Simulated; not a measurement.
**Cu_Zr (0) in a 96-atom cell of ZrO2 (P2_1/c)**

Wanted: the geometry of Cu_Zr at charge 0 in ZrO2 (P2_1/c), and the states that it brings. We take a cell of 96 host atoms with 1 Zr taken out and 1 Cu put in.

Main program and level: unnamed code; plane-wave PAW DFT, r2SCAN and PBEsol; relaxation and single points of a defect supercell.

### 1. Set-up

The cell holds 96 atoms: 31 Zr, 64 O and 1 Cu. Cell: a = 10.304 Å, b = 10.454 Å, c = 10.658 Å, α = 90.0°, β = 99.4°, γ = 90.0°. It derives from ZrO2 (space group P2_1/c). Nearest the centre at fractional (0.638, 0.521, 0.605): Cu88 at 0.00 Å, O90 at 2.05 Å, O24 at 2.07 Å, O68 at 2.15 Å, O77 at 2.16 Å, O91 at 2.17 Å, O93 at 2.26 Å, O58 at 2.27 Å.

Known beforehand: the electronic dielectric constant, principal values (4.99, 5.46, 5.48), and the static one, principal values (17.55, 22.75, 24.92), computed on the host (DFPT, PBEsol, on the r2SCAN cell), and a cell off the functional's own equilibrium shifts the ionic part.

The cell's shortest repeat is 10.3 Å.

The total moment is held at 1 μB.

### 2. Geometry, r2SCAN

Each atom starts 0.05 Å or so off its site in a random direction. Forces are taken at one point at (¼, ¼, ¼). The electron count is odd, so at least one spin is unpaired; this run locks the moment at 1 μB.

q0_M1.relax/input.yaml reads:

```yaml
crystal:
  lattice:
    - [10.30448712, 0.0, 0.00352834]
    - [0.0, 10.45403705, 0.0]
    - [-1.74354127, 0.0, 10.51483505]
  atoms:
    - { symbol: Zr, position: [0.36192815, 0.47894413, 0.39512011] }
    - { symbol: Zr, position: [0.36192815, 0.27105587, 0.14512011] }
[... 7 atom lines left out ...]
    - { symbol: O, position: [0.22480158, 0.37131398, 0.48895345] }
    - { symbol: O, position: [0.4653976, 0.33315554, 0.32798761] }
[... 1 atom line left out ...]
    - { symbol: Zr, position: [0.36192815, 0.47894413, 0.89512011] }
    - { symbol: Zr, position: [0.36192815, 0.27105587, 0.64512011] }
[... 8 atom lines left out ...]
    - { symbol: O, position: [0.4653976, 0.33315554, 0.82798761] }
    - { symbol: O, position: [0.4653976, 0.41684446, 0.57798761] }
[... 4 atom lines left out ...]
    - { symbol: O, position: [0.0346024, 0.58315554, 0.42201239] }
[... 3 atom lines left out ...]
    - { symbol: O, position: [0.27519842, 0.62131398, 0.26104655] }
[... 1 atom line left out ...]
    - { symbol: O, position: [0.4653976, 0.83315554, 0.32798761] }
[... 2 atom lines left out ...]
    - { symbol: Zr, position: [0.36192815, 0.77105587, 0.64512011] }
[... 2 atom lines left out ...]
    - { symbol: O, position: [0.0346024, 0.58315554, 0.92201239] }
    - { symbol: O, position: [0.0346024, 0.66684446, 0.67201239] }
    - { symbol: O, position: [0.27519842, 0.62868602, 0.51104655] }
[... 1 atom line left out ...]
    - { symbol: O, position: [0.27519842, 0.62131398, 0.76104655] }
[... 1 atom line left out ...]
    - { symbol: O, position: [0.4653976, 0.83315554, 0.82798761] }
    - { symbol: O, position: [0.4653976, 0.91684446, 0.57798761] }
    - { symbol: Zr, position: [0.86192815, 0.47894413, 0.39512011] }
[... 1 atom line left out ...]
    - { symbol: Zr, position: [0.63807185, 0.22894413, 0.35487989] }
[... 4 atom lines left out ...]
    - { symbol: O, position: [0.72480158, 0.37868602, 0.23895345] }
[... 1 atom line left out ...]
    - { symbol: O, position: [0.72480158, 0.37131398, 0.48895345] }
[... 2 atom lines left out ...]
    - { symbol: Zr, position: [0.86192815, 0.47894413, 0.89512011] }
    - { symbol: Zr, position: [0.86192815, 0.27105587, 0.64512011] }
    - { symbol: Zr, position: [0.63807185, 0.22894413, 0.85487989] }
[... 2 atom lines left out ...]
    - { symbol: O, position: [0.5346024, 0.16684446, 0.67201239] }
    - { symbol: O, position: [0.77519842, 0.12868602, 0.51104655] }
    - { symbol: O, position: [0.72480158, 0.37868602, 0.73895345] }
    - { symbol: O, position: [0.77519842, 0.12131398, 0.76104655] }
    - { symbol: O, position: [0.72480158, 0.37131398, 0.98895345] }
    - { symbol: O, position: [0.9653976, 0.33315554, 0.82798761] }
    - { symbol: O, position: [0.9653976, 0.41684446, 0.57798761] }
[... 2 atom lines left out ...]
    - { symbol: Zr, position: [0.63807185, 0.72894413, 0.35487989] }
[... 1 atom line left out ...]
    - { symbol: O, position: [0.5346024, 0.58315554, 0.42201239] }
    - { symbol: O, position: [0.5346024, 0.66684446, 0.17201239] }
    - { symbol: O, position: [0.77519842, 0.62868602, 0.01104655] }
[... 1 atom line left out ...]
    - { symbol: O, position: [0.77519842, 0.62131398, 0.26104655] }
    - { symbol: O, position: [0.72480158, 0.87131398, 0.48895345] }
[... 3 atom lines left out ...]
    - { symbol: Zr, position: [0.86192815, 0.77105587, 0.64512011] }
    - { symbol: Zr, position: [0.63807185, 0.72894413, 0.85487989] }
    - { symbol: Cu, position: [0.63807185, 0.52105587, 0.60487989], spin: 1.0 }
    - { symbol: O, position: [0.5346024, 0.58315554, 0.92201239] }
    - { symbol: O, position: [0.5346024, 0.66684446, 0.67201239] }
    - { symbol: O, position: [0.77519842, 0.62868602, 0.51104655] }
    - { symbol: O, position: [0.72480158, 0.87868602, 0.73895345] }
    - { symbol: O, position: [0.77519842, 0.62131398, 0.76104655] }
[... 2 atom lines left out ...]
    - { symbol: O, position: [0.9653976, 0.91684446, 0.57798761] }
  host:
    repeats: [2, 2, 2]
    atoms:
      - { symbol: Zr, position: [0.7238563, 0.95788826, 0.79024022] }
      - { symbol: Zr, position: [0.7238563, 0.54211174, 0.29024022] }
      # ... 10 more atoms of the perfect host
basis:
  ecutwfc: 500
  xc_grid: 2
hamiltonian:
  xc: r2scan
  pseudopotentials: { kind: paw, paw: { folder: soft_1 } }
kpoints:
  mp_grid: { grid: [1, 1, 1], shift: [0.25, 0.25, 0.25] }
magnetization:
  spin_polarized: true
  initial_magnetization: 1
  spin_locking: { lock_magnetization: hard }
scf:
  occupations: { method: fixed }
  max_iter: 60
output:
  forces: true
  charged_corrections:
    epsilon: [[5.41, 0.0, 0.17], [0.0, 5.46, 0.0], [0.17, 0.0, 5.06]]
    static_epsilon: [[24.57, 0.0, 1.56], [0.0, 22.75, 0.0], [1.56, 0.0, 17.9]]
    defect_position: [0.638072, 0.521056, 0.60488]
relax:
  f_tol: 0.02
  max_steps: 80
  random_displacement: { amplitude: 0.05, seed: 8535 }
checkpoint:
  write: "../q0_M1.relax.run"
  compress: false
  write_wavefunctions: true
  write_every: 100000
```

Command:

```
dft run input.yaml --threads 5 --pin off --max-ram 37683MiB --backend cuda --events-out ev --progress --plain --runs-dir out
```

Numbers of over 12 decimals in the logs are rounded to 6 here.

What it wrote:

```text
[... repeated set-up lines and file paths are left out, and long positions are rounded to six places ...]
Warning: This run holds its total moment fixed (magnetization.spin_locking.lock_magnetization: hard) and mixes its density by anderson or broyden (scf.mixing.algorithm, typed or taken by auto). [...]
Engine: dft, x86_64-unknown-linux-gnu
Pseudopotentials: kind: paw
Pseudopotential: Zr, paw, valence charge 12, recommended cutoff 500 eV (meta_gga), soft_1/Zr.paw
Pseudopotential: O, paw, valence charge 6, recommended cutoff 500 eV (meta_gga), soft_1/O.paw
Pseudopotential: Cu, paw, valence charge 19, recommended cutoff 500 eV (meta_gga), soft_1/Cu.paw
Functional definition: r2SCAN
  parameter k0 = 0.174
  parameter k1 = 0.065
  parameter a1 = 4.9479
  exchange = r2scan_x(k0 = k0, k1 = k1, a1 = a1)
  correlation = r2scan_c
device memory: the entry about to start is reckoned to put 9.9 GiB on a device that reports 54.4 GiB free
GPU FFT provider: cuFFT
GPU libraries: cuBLAS 13.8.2, cuFFT 12.4.0, cuSOLVER 12.3.4
Crystal: 96 atoms, lattice volume = 1132.759 Å³
Basis set: ecut = 500 eV, 28759 PW (Γ), exchange–correlation on 160×160×160 points (8 copies of the dense FFT grid, shifted against one another)
Bands: 484, of which v1, the nominal top of the filled ones, is band 388 counted from 1 (387 counted from 0)
Symmetry: 1 space group operations
k-points: 1
Non-local potential: Zr, projectors of the file, l = 0: 3, l = 1: 2, l = 2: 2, l = 3: 1
Non-local potential: O, projectors of the file, l = 0: 2, l = 1: 2, l = 2: 1
Non-local potential: Cu, projectors of the file, l = 0: 3, l = 1: 2, l = 2: 3, l = 3: 1
PAW form: soft (Blöchl's): semilocal exchange-correlation on the pseudo side does not see the compensation charge
PAW frozen core: Zr, regenerated for the run's functional (the file was generated under x = pbe(κ = 0.804, μ = 0.219515), c = pbe(β = 0.066725))
PAW frozen core: O, regenerated for the run's functional (the file was generated under x = pbe(κ = 0.804, μ = 0.219515), c = pbe(β = 0.066725))
PAW frozen core: Cu, regenerated for the run's functional (the file was generated under x = pbe(κ = 0.804, μ = 0.219515), c = pbe(β = 0.066725))
PAW one-centre angular grid: Zr, 590 points (default); XC on 160 Gauss nodes
PAW one-centre angular grid: O, 302 points (default); XC on 160 Gauss nodes
PAW one-centre angular grid: Cu, 590 points (default); XC on 160 Gauss nodes
Initial density: superposition of atomic densities (chi_scale 0.1, normalization cell, long waves kept (reshape's long-wave potential 0.20 eV rms))
Starting moments: Σ|m| = 1 μB on 1 of 96 sites
Initial wavefunctions: pseudopotential atomic-orbital guess
GPU buffer pool allocated for 512000 grid points (all kernels)
GPU transforms: local potential: pruned to the plane-wave sphere, on 75×80×80; band sums: pruned to the plane-wave sphere, on 80×80×80
Functional: x = r2scan, c = r2scan; τ floored in thin density (d = 2e-4 eV/Å³)
SCF iter   1: F=—  HF=-173244.996377 eV  |F-HF|=—  |Δ(HF+E_count)|=         —  Δρ=4.11e-2 (↑4.08e-2 ↓4.11e-2)  dr2=8.10e1  dr2_τ=2.21e0  dr2_m=1.91e-1  M=1.000 μB ∫|m|=1.190 μB  β_m=1.20  ethr=3.10e-3  ⟨swp⟩=5.0  Hψ=2674  notcnv=0  defer=186
preconditioner: auto → Resta (q_TF=auto, 2.561 Å⁻¹)  ε∞=5.3  [insulator: Δε(μ)=0.102 eV  Ē_g=12.154 eV  n_scr=316 (ndim 8)  ℏωp=25.1 eV  f_vac=0.000  ε∞_Penn≈5.3]
spin=Collinear: Resta preconditioning applied to the charge; magnetization (m = ρ↑ − ρ↓) channel mixes plain (no charge-response kernel on spin).
SCF iter   2: F=—  HF=-173244.344464 eV  |F-HF|=—  |Δ(HF+E_count)|=   6.52e-1  Δρ=4.39e-2 (↑2.54e-2 ↓4.39e-2)  dr2=4.04e1  dr2_τ=3.96e-1  dr2_m=2.18e0  M=1.000 μB ∫|m|=1.156 μB  β_m=1.20  ethr=3.10e-3  ⟨swp⟩=4.5  Hψ=2018  notcnv=0  defer=187  κ⁻¹=1.0e0(r=1)
SCF iter   3: F=—  HF=-173243.562761 eV  |F-HF|=—  |Δ(HF+E_count)|=   7.82e-1  Δρ=2.83e-2 (↑1.92e-2 ↓2.83e-2)  dr2=2.30e1  dr2_τ=2.36e-1  dr2_m=8.40e-1  M=1.000 μB ∫|m|=1.309 μB  β_m=1.20  ethr=3.10e-3  ⟨swp⟩=3.5  Hψ=1819  notcnv=0  defer=185  κ⁻¹=6.2e-2(r=2)
SCF iter   4: F=—  HF=-173245.263961 eV  |F-HF|=—  |Δ(HF+E_count)|=    1.70e0  Δρ=1.25e-2 (↑1.23e-2 ↓1.25e-2)  dr2=5.63e0  dr2_τ=7.21e-2  dr2_m=4.22e-2  M=1.000 μB ∫|m|=1.562 μB  β_m=1.20  ethr=2.97e-3  ⟨swp⟩=2.0  Hψ=1429  notcnv=0  defer=188  κ⁻¹=1.2e-2(r=3)
SCF iter   5: F=—  HF=-173245.537553 eV  |F-HF|=—  |Δ(HF+E_count)|=   2.74e-1  Δρ=9.61e-3 (↑9.61e-3 ↓6.61e-3)  dr2=2.25e0  dr2_τ=3.65e-2  dr2_m=1.55e-1  M=1.000 μB ∫|m|=2.319 μB  β_m=1.20  ethr=7.27e-4  ⟨swp⟩=2.0  Hψ=1815  notcnv=0  defer=189  κ⁻¹=1.1e-2(r=4)
SCF iter   6: F=—  HF=-173245.495297 eV  |F-HF|=—  |Δ(HF+E_count)|=   4.23e-2  Δρ=5.48e-3 (↑5.48e-3 ↓4.51e-3)  dr2=1.03e0  dr2_τ=1.17e-2  dr2_m=2.81e-2  M=1.000 μB ∫|m|=2.639 μB  β_m=1.20  ethr=2.91e-4  ⟨swp⟩=2.5  Hψ=1183  notcnv=0  defer=189  κ⁻¹=3.6e-3(r=5)
SCF iter   7: F=—  HF=-173245.548634 eV  |F-HF|=—  |Δ(HF+E_count)|=   5.33e-2  Δρ=3.60e-3 (↑3.32e-3 ↓3.60e-3)  dr2=3.77e-1  dr2_τ=4.52e-3  dr2_m=2.36e-2  M=1.000 μB ∫|m|=2.729 μB  β_m=1.20  ethr=1.33e-4  ⟨swp⟩=2.0  Hψ=1562  notcnv=0  defer=189  κ⁻¹=8.9e-4(r=6)
SCF iter   8: F=—  HF=-173245.643494 eV  |F-HF|=—  |Δ(HF+E_count)|=   9.49e-2  Δρ=2.50e-3 (↑2.11e-3 ↓2.50e-3)  dr2=1.44e-1  dr2_τ=2.01e-3  dr2_m=1.11e-2  M=1.000 μB ∫|m|=2.736 μB  β_m=1.20  ethr=4.86e-5  ⟨swp⟩=2.0  Hψ=1689  notcnv=0  defer=189  κ⁻¹=3.8e-4(r=7)
SCF iter   9: F=—  HF=-173245.700287 eV  |F-HF|=—  |Δ(HF+E_count)|=   5.68e-2  Δρ=1.42e-3 (↑1.42e-3 ↓1.40e-3)  dr2=5.96e-2  dr2_τ=7.81e-4  dr2_m=2.06e-3  M=1.000 μB ∫|m|=2.748 μB  β_m=1.20  ethr=1.86e-5  ⟨swp⟩=2.5  Hψ=1563  notcnv=0  defer=189  κ⁻¹=9.3e-5(r=8)
SCF iter  10: F=—  HF=-173245.730713 eV  |F-HF|=—  |Δ(HF+E_count)|=   3.04e-2  Δρ=1.19e-3 (↑1.19e-3 ↓7.02e-4)  dr2=2.72e-2  dr2_τ=5.04e-4  dr2_m=2.73e-3  M=1.000 μB ∫|m|=2.769 μB  β_m=1.20  ethr=7.70e-6  ⟨swp⟩=3.0  Hψ=1565  notcnv=0  defer=189  κ⁻¹=6.1e-5(r=8)
SCF iter  11: F=—  HF=-173245.736660 eV  |F-HF|=—  |Δ(HF+E_count)|=   5.95e-3  Δρ=6.65e-4 (↑5.41e-4 ↓6.65e-4)  dr2=9.48e-3  dr2_τ=1.26e-4  dr2_m=5.94e-4  M=1.000 μB ∫|m|=2.774 μB  β_m=1.20  ethr=3.51e-6  ⟨swp⟩=2.5  Hψ=1562  notcnv=0  defer=189  κ⁻¹=2.6e-4(r=8)
SCF iter  12: F=—  HF=-173245.734246 eV  |F-HF|=—  |Δ(HF+E_count)|=   2.41e-3  Δρ=4.47e-4 (↑4.47e-4 ↓2.72e-4)  dr2=4.14e-3  dr2_τ=7.12e-5  dr2_m=3.06e-4  M=1.000 μB ∫|m|=2.775 μB  β_m=1.20  ethr=1.22e-6  ⟨swp⟩=2.0  Hψ=1747  notcnv=0  defer=189  κ⁻¹=3.2e-4(r=8)
[...]
relax step   7: F+E_penalty+E_count = -173248.16439236 eV  Δ(F+E_penalty+E_count) = -1.325e-2 eV  max|allowed force component| = 3.998e-1 eV/Å  Δτ_max = 0.1060 Å  (14 SCF iters, dr2 threshold 4.10e-6 eV, accepted)
relax step   8: F+E_penalty+E_count = -173248.20543315 eV  Δ(F+E_penalty+E_count) = -4.104e-2 eV  max|allowed force component| = 2.734e-1 eV/Å  Δτ_max = 0.0482 Å  (8 SCF iters, dr2 threshold 1.00e-4 eV, accepted)
relax step   9: F+E_penalty+E_count = -173247.54902527 eV  Δ(F+E_penalty+E_count) = +6.564e-1 eV  max|allowed force component| = 1.720e0 eV/Å  Δτ_max = 0.1424 Å  (9 SCF iters, dr2 threshold 3.50e-5 eV, rejected (line search))
relax step  10: F+E_penalty+E_count = -173248.24349958 eV  Δ(F+E_penalty+E_count) = -3.807e-2 eV  max|allowed force component| = 7.726e-2 eV/Å  Δτ_max = 0.0302 Å  (14 SCF iters, accepted)
relax step  11: F+E_penalty+E_count = -173248.23793867 eV  Δ(F+E_penalty+E_count) = +5.561e-3 eV  max|allowed force component| = 2.213e-1 eV/Å  Δτ_max = 0.0717 Å  (12 SCF iters, dr2 threshold 4.77e-7 eV, rejected (line search))
relax step  12: F+E_penalty+E_count = -173248.25240653 eV  Δ(F+E_penalty+E_count) = -8.907e-3 eV  max|allowed force component| = 3.587e-2 eV/Å  Δτ_max = 0.0350 Å  (13 SCF iters, accepted)
relax step  13: F+E_penalty+E_count = -173248.25224315 eV  Δ(F+E_penalty+E_count) = +1.634e-4 eV  max|allowed force component| = 1.204e-1 eV/Å  Δτ_max = 0.0500 Å  (13 SCF iters, rejected (line search))
relax step  14: F+E_penalty+E_count = -173248.25490992 eV  Δ(F+E_penalty+E_count) = -2.503e-3 eV  max|allowed force component| = 4.491e-2 eV/Å  Δτ_max = 0.0244 Å  (11 SCF iters, accepted)
relax step  15: F+E_penalty+E_count = -173248.25515143 eV  Δ(F+E_penalty+E_count) = -2.415e-4 eV  max|allowed force component| = 1.441e-2 eV/Å  Δτ_max = 0.0059 Å  (8 SCF iters, dr2 threshold 4.35e-7 eV, accepted)
iter 1 solved again at ethr=7.26e-12 eV; its pass at ethr=3.10e-3 eV (dr2=5.63e-8 eV) is discarded
SCF iter   1: F=—  HF=-173248.255151 eV  |F-HF|=—  |Δ(HF+E_count)|=         —  Δρ=1.69e-6 (↑1.63e-6 ↓1.69e-6)  dr2=5.59e-8  dr2_τ=1.47e-9  dr2_m=1.59e-9  M=1.000 μB ∫|m|=1.219 μB  β_m=1.20  ethr=7.26e-12  ⟨swp⟩=2.0  Hψ=3139  notcnv=0  defer=184
SCF iter   2: F=-173248.255151 eV  HF=-173248.255151 eV  |F-HF|=4.81e-8  |Δ(HF+E_count)|=   3.14e-8  Δρ=1.27e-6 (↑1.22e-6 ↓1.27e-6)  dr2=3.08e-8  dr2_τ=7.58e-10  dr2_m=1.07e-9  M=1.000 μB ∫|m|=1.219 μB  ethr=7.21e-12  ⟨swp⟩=3.0  Hψ=2291  notcnv=0
SCF 16 converged in 2 iterations: F = -173248.255151 eV  dr2 = 3.08e-8
relax step  16: F+E_penalty+E_count = -173248.25515145 eV  Δ(F+E_penalty+E_count) = -1.941e-8 eV  max|allowed force component| = 1.442e-2 eV/Å  Δτ_max = 0.0000 Å  (2 SCF iters, accepted)
NSCF: frozen V_eff on 1 k-points
the band table was solved once a step of the walk had ended and its energy, with any forces and stress, was formed, with the checks that follow a solve (4928 applications of the Hamiltonian). They found nothing against the state; [...]
iter 1 solved again at ethr=3.89e-12 eV; its pass at ethr=3.10e-3 eV (dr2=3.01e-8 eV) is discarded
SCF iter   1: F=—  HF=-173248.255151 eV  |F-HF|=—  |Δ(HF+E_count)|=         —  Δρ=1.27e-6 (↑1.22e-6 ↓1.27e-6)  dr2=3.08e-8  dr2_τ=7.59e-10  dr2_m=1.08e-9  M=1.000 μB ∫|m|=1.219 μB  β_m=1.20  ethr=3.89e-12  ⟨swp⟩=2.0  Hψ=3463  notcnv=0
SCF iter   2: F=-173248.255151 eV  HF=-173248.255151 eV  |F-HF|=3.35e-8  |Δ(HF+E_count)|=   2.22e-8  Δρ=9.16e-7 (↑9.16e-7 ↓9.03e-7)  dr2=1.82e-8  dr2_τ=4.25e-10  dr2_m=5.01e-10  M=1.000 μB ∫|m|=1.219 μB  ethr=3.89e-12  ⟨swp⟩=3.0  Hψ=2142  notcnv=0
SCF 17 converged in 2 iterations: F = -173248.255151 eV  dr2 = 1.82e-8
NSCF: frozen V_eff on 1 k-points
the band table was solved once a step of the walk had ended and its energy, with any forces and stress, was formed, with the checks that follow a solve (3554 applications of the Hamiltonian). They found nothing against the state; [...]
SCF converged after 2 iterations
Stability not checked: this state was not tested for a lower state beside it, because the mixer in use, unlike msr1, does not test its closes by its own steps (another_mixer; see scf.mixing.algorithm and scf.lower_state_search)
Magnetization: 1.0000 μB (388.0000 up, 387.0000 down)
Absolute magnetization: 1.2225 μB (∫|ρ↑−ρ↓|, with the PAW one-centre terms)
Spin contamination: 0.0197 ħ² per cell (⟨S²⟩ above its minimum at these occupations)
Per-site moments (μB) at R_I (Å): [(-0.000764488, 0.847129), (8.618115195184165e-5, 0.843600), (1.4990597395155878e-5, 0.843027), [... 93 left out ...]
Free energy (F): -173248.255151 eV
Harris-Foulkes:  -173248.255151 eV  (|F-HF|=3.35e-8)
Internal energy: -173248.255151 eV  (E = F + TS)
E sigma→0 (E₀):  -173248.255151 eV
Fermi energy:    9.839761 (↑ 9.819858, ↓ 9.839761) eV
--- Per-component energies (eV) ---
  E_band       = -4143.168027
  E_kinetic    = 20961.815762
  E_local      = -45738.716122  (includes V_loc(G=0)·N_el)
  E_nonlocal   = 6400.495258
  E_hartree    = 16493.842375
  E_xc         = -9294.009256
  E_vxc        = -12994.768465  (∫ρ·V_xc dr)
  E_paw        = -104745.814480  (= ΣΔE_a)
  E_vpaw       = -6554.781858  (= ΣTr[D̂ρ^β])
  E_aug_tail   = 0.017435  (compensation charges beyond the density's cutoff)
  E_vtau       = 795.085130  (kinetic-family band-sum trace: ∫τ·v_τ [+ j·A + Jᵃ·Aᵃ] dr)
  E_ewald      = -57318.433789
  E_core_change = -7.452335  (= ΣΔE_core)
  E_smearing   = -0.000000  (= −TS)
  E_closure    = -0.000000  (closes the sum)
  Σ components = -173248.255151   (vs F -173248.255151, Δ=0.00e0)
--- Forces (eV/Å), atoms counted from 1 ---
  atom   1  Zr    -0.00420947     0.00487713    -0.00027827
  atom   2  Zr     0.00198265     0.00012631    -0.00009306
  [... 21 atoms left out ...]
  atom  24  O     -0.00970460    -0.01172403     0.00133227
  [... 33 atoms left out ...]
  atom  58  O      0.00167825    -0.00400919     0.00366454
  [... 9 atoms left out ...]
  atom  68  O     -0.00252279    -0.00803184     0.00228767
  [... 8 atoms left out ...]
  atom  77  O     -0.00548619     0.00071668    -0.00631181
  [... 9 atoms left out ...]
  atom  87  Zr     0.00764774     0.00770237     0.00214298
  atom  88  Cu     0.00925985     0.00494872     0.00208615
  [... 1 atom left out ...]
  atom  90  O      0.00356893    -0.00294284     0.00362944
  atom  91  O     -0.00479269    -0.01148057    -0.00731536
  [... 1 atom left out ...]
  atom  93  O     -0.00938561     0.01060015     0.00145893
  [... 3 atoms left out ...]
  max |Σ_I F_I| component: 1.75e-3 eV/Å
--- Band table (eV) ---
  k-point 0 ↑: bands = ["-107.9757", "-63.8272", "-63.7846", "-63.5667", [... 476 left out ...] "17.3343", "17.4029", "17.4341", "17.4901"]
  k-point 0 ↓: bands = ["-107.1117", "-63.1424", "-63.1177", "-62.4137", [... 476 left out ...] "17.3399", "17.4077", "17.4400", "17.4939"]
--- Relaxed structure (16 steps of the walk, 13 accepted, 0 SCFs on fresh bases) ---
  F+E_penalty+E_count = -173248.25515145 eV   max|allowed force component| = 1.442e-2 eV/Å
  atoms:
    - { symbol: Zr, position: [0.358228, 0.475815, 0.393543] }
    - { symbol: Zr, position: [0.360987, 0.269693, 0.143670] }
    [... 21 atoms left out ...]
    - { symbol: O, position: [0.467060, 0.419264, 0.576345] }
    [... 33 atoms left out ...]
    - { symbol: O, position: [0.723397, 0.366372, 0.484683] }
    [... 9 atoms left out ...]
    - { symbol: O, position: [0.721779, 0.398115, 0.727106] }
    [... 8 atoms left out ...]
    - { symbol: O, position: [0.535215, 0.579587, 0.428359] }
    [... 9 atoms left out ...]
    - { symbol: Zr, position: [0.640334, 0.724907, 0.855311] }
    - { symbol: Cu, position: [0.623679, 0.509551, 0.580586] }
    [... 1 atom left out ...]
    - { symbol: O, position: [0.541917, 0.661882, 0.671759] }
    - { symbol: O, position: [0.764370, 0.616971, 0.522882] }
    [... 1 atom left out ...]
    - { symbol: O, position: [0.793306, 0.640934, 0.781957] }
    [... 3 atoms left out ...]
```

Run time: 52 s. Hardware: 1 × NVIDIA H100 80GB HBM3 with 5 threads of AMD EPYC 7R13 (Zen 3), shared host; peak memory 3.2 GiB.

[end of part 1 of 3]

[Logs are printed without paths, hosts, clocks, repeated set-up lines and the standing remarks that a program may print on its own settings, such as how far it seeks lower states.]

[Hosts, paths, dates, database ids (printed as entryN), source tags and the programs' standing remarks are cut or masked in the printed files.]

[A defect's name tells the site on which it was built; relaxed atoms can leave that site.]

[For some hosts the program warned that the k-mesh of the response run may be too coarse for force constants and the static dielectric constant; such warnings are not shown here.]
